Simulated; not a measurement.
# Magnetic state of EuFe2As2 from several starts, part 2 of 2

Does EuFe2As2 prefer parallel or opposed moments?

Plane-wave spin-polarised DFT; first run at LDA with U = 6 eV on Eu f; each input names its own settings.

So far, largest site moment (μB): step 2 (order 1, typed as ferro +++) 6.93; step 3 (order 2, typed as ferri ++−) 6.93; step 4 (start 3: antiferro q=(0,1/2,0) +−+−−+) 6.92; step 5 (start 4: antiferro q=(1/2,1/2,1/2) +−+−+−) 6.92.

**6. Start 5: antiferro q=(1/2,1/2,1/2) +−+−−+**

Level of this step: LDA with U = 6 eV on Eu f; plane-wave spin-polarised DFT, collinear, default PAW files, self-consistent single point.

This order needs a doubled cell of 10 atoms.

Contents of input.yaml:

```yaml
crystal:
  lattice:
    - [-3.9062, 3.9062, 12.1247]
    - [0.0, 0.0, 12.1247]
    - [0.0, 3.9062, 0.0]
  atoms:
    - { symbol: Eu, position: [0.0, 0.0, 0.0], spin: 7.0 }
    - { symbol: Eu, position: [0.5, 0.0, 0.0], spin: -7.0 }
    - { symbol: Fe, position: [0.5, 0.75, 0.5], spin: 2.8 }
    - { symbol: Fe, position: [0.0, 0.75, 0.5], spin: -2.8 }
    - { symbol: Fe, position: [0.0, 0.25, 0.5], spin: -2.8 }
    - { symbol: Fe, position: [0.5, 0.25, 0.5], spin: 2.8 }
    - { symbol: As, position: [0.0, 0.3625, 0.0] }
    - { symbol: As, position: [0.5, 0.3625, 0.0] }
    - { symbol: As, position: [0.0, 0.6375, 0.0] }
    - { symbol: As, position: [0.5, 0.6375, 0.0] }
magnetization:
  spin_polarized: true
kpoints:
  mp_grid: { grid: [7, 14, 14] }
hamiltonian:
  xc: lda
  hubbard:
    sites: [{ species: Eu, l: f, u_eff: 6.0 }]
    projectors: ortho-atomic
scf:
  occupations: { method: fermi_dirac, width: 0.1 }
  lower_state_search: "off"
checkpoint:
  write: ground.run
  compress: false
  write_wavefunctions: false
  write_every: 100000
```

Started as:

```sh
> dft run input.yaml --threads 4 --pin off --max-ram 8192MiB --backend cpu --events-out ev --progress --plain --runs-dir out
```

Numbers of over 12 decimals in the logs are rounded to 6 here.

Log:

```text
[...]
Crystal: 10 atoms, lattice volume = 185.004 Å³
Basis set: ecut = 420 eV, 3665 PW (Γ)
Bands: 110, of which v1, the nominal top of the filled ones, is band 79 counted from 1 (78 counted from 0)
Symmetry: 8 space group operations
[...]
k-points: 256 of 1372
[...]
Starting moments: Σ|m| = 25.2 μB on 6 of 10 sites
[...]
Free energy (F): -53910.989431 eV
[...]
Internal energy: -53910.629337 eV  (E = F + TS)
E sigma→0 (E₀):  -53910.809384 eV
Entropy (-TS):   -0.360094 eV (-36.009 meV/atom)
Fermi energy:    13.445443 eV
[...]
Occupation matrices written to <dir>
[key lines of the parts left out:]
SCF converged after 20 iterations
Magnetization: 0.0000 μB (79.0000 up, 79.0000 down)
```

Run time: 4.3 min. Hardware: 4 threads of Arm Neoverse V1, shared host; peak memory 6.3 GiB; 17 min of CPU time.

The run ends antiferromagnetic, with moments up to 6.93 μB, 1.16 meV an atom below the first run in free energy.

**7. Order 6, typed as antiferro q=(0,0,1/2) +−+−−+**

This order needs a doubled cell of 10 atoms.

This run holds the same structure in another cell (a 13.324 → 6.662 Å, b 12.125 → 6.662 Å, c 3.906 → 13.324 Å, α 90.0 → 145.9°, β 73.0 → 145.9°, γ 24.5 → 49.0°).

input.yaml, the sections that differ from step 6:

```yaml
crystal:
  lattice:
    - [-1.9531, 1.9531, 6.06235]
    - [1.9531, -1.9531, 6.06235]
    - [3.9062, 3.9062, -12.1247]
  atoms:
    - { symbol: Eu, position: [0.0, 0.0, 0.0], spin: 7.0 }
    - { symbol: Eu, position: [0.0, 0.0, 0.5], spin: -7.0 }
    - { symbol: Fe, position: [0.25, 0.75, 0.25], spin: 2.8 }
    - { symbol: Fe, position: [0.25, 0.75, 0.75], spin: -2.8 }
    - { symbol: Fe, position: [0.75, 0.25, 0.25], spin: -2.8 }
    - { symbol: Fe, position: [0.75, 0.25, 0.75], spin: 2.8 }
    - { symbol: As, position: [0.3625, 0.3625, 0.0] }
    - { symbol: As, position: [0.3625, 0.3625, 0.5] }
    - { symbol: As, position: [0.6375, 0.6375, 0.0] }
    - { symbol: As, position: [0.6375, 0.6375, 0.5] }
kpoints:
  mp_grid: { grid: [14, 14, 7] }
# magnetization, hamiltonian, scf, checkpoint: as in step 6
```

Log:

```text
basis.fft_grid_basis auto: the FFT boxes are laid along the combinations [[1, 1, 1], [0, 1, 0], [-1, 1, 0]] of the cell's own vectors, 5.524, 6.662 and 5.524 Å long. The dense box has 40×45×40 points. Along the cell's own vectors, as sized, it would have 45×45×90, 2.53 times as many. basis.fft_grid_basis: typed keeps the cell's own vectors: state it where this run's energies or levels are differenced outside the engine with another run's, or held beside a run that keeps those vectors.
Engine: dft, aarch64-unknown-linux-gnu
Pseudopotentials: kind: paw
[...]
with nothing else changed it takes a maximum of at least 8.23 GiB, with nothing to spare, and 9.06 GiB leaves up to a tenth: --max-ram 9.06GiB where that set the maximum, else more of the term that did, and with no share typed, where 9.06 GiB is over 0.88 of the host's memory or its container's limit, a share of 0.88 or more that holds the maximum too (--max-ram-frac F), where one does; The budget is ten elevenths of [...]
```

Wall time 12 s (4 threads); peak memory 2.8 GiB.

The run ended with an error.

The program's message: “Error: memory limit exceeded: the `scf loop` phase needs 8.23 GiB against the run's memory maximum of 8.00 GiB; largest carriers: wavefunctions 4.74 GiB, hubbard atomic tables 2.37 GiB, non-local proj …”

The program's reason: memory limit exceeded: the `scf loop` phase needs 8.23 GiB against the run's memory maximum of 8.00 GiB.

**8. The states side by side**

Lowest of the starts tried; no proof of the ground state. Ranking, by row:

```tsv
typed order	final state	order kept	energy over the lowest (meV an atom)	energy (meV a magnetic atom)	largest moment (μB)	net moment (μB a cell)	atoms
antiferro q=(0,1/2,0) +-+--+	antiferromagnetic	yes	0	0	6.923	0	10
ferri ++-	ferrimagnetic	yes	2.622	4.371	6.928	7.11	5
antiferro q=(1/2,1/2,1/2) +-+--+	antiferromagnetic	yes	4.656	7.759	6.925	0	10
ferro +++	ferromagnetic	yes	5.815	9.691	6.927	8.031	5
antiferro q=(1/2,1/2,1/2) +-+-+-	antiferromagnetic	yes	6.612	11.02	6.922	0	10
```

**9. Outcome**

| Item | Value |
| --- | --- |
| lowest state found | antiferromagnetic (typed antiferro q=(0,1/2,0) +−+−−+) |
| largest site moment in that state | 6.92 μB |
| net moment a cell in that state | 0 μB |
| next state | ferrimagnetic, 4.37 meV a magnetic atom higher |

Of the runs that finished, the antiferromagnetic state from the start «antiferro q=(0,1/2,0) +−+−−+» lies lowest, with moments up to 6.92 μB, 4.4 meV a magnetic atom below the next, a ferrimagnetic state. Not in the ranking, since the run did not finish: «antiferro q=(0,0,1/2) +−+−−+».

To bear in mind: Only free energies at a smearing of 0.1 eV are compared; with states at the Fermi level the differences shift at zero width. Only the starts of this study were tried, which is no proof of the ground state: further patterns and wavevectors are not in the ranking. The cell is a database entry; whether it is the phase that this substance takes at low temperature was not checked, so the results belong to this structure alone. The program's own search for lower states was off in the run that this rests on. The 4f shell is half filled, so it carries no orbital moment to first order.

[Logs and program files are shortened in this print: banners, set-up blocks, solver, clock and traceback lines can be left out without a mark of their own.]

[Logs are printed without paths, hosts, clocks, repeated set-up lines and the standing remarks that a program may print on its own settings, such as how far it seeks lower states.]

[Hosts, paths, dates, database ids (printed as entryN), source tags and the programs' standing remarks are cut or masked in the printed files.]

[Where a cell is said to come from a database of computed structures, the database is the Materials Project.]
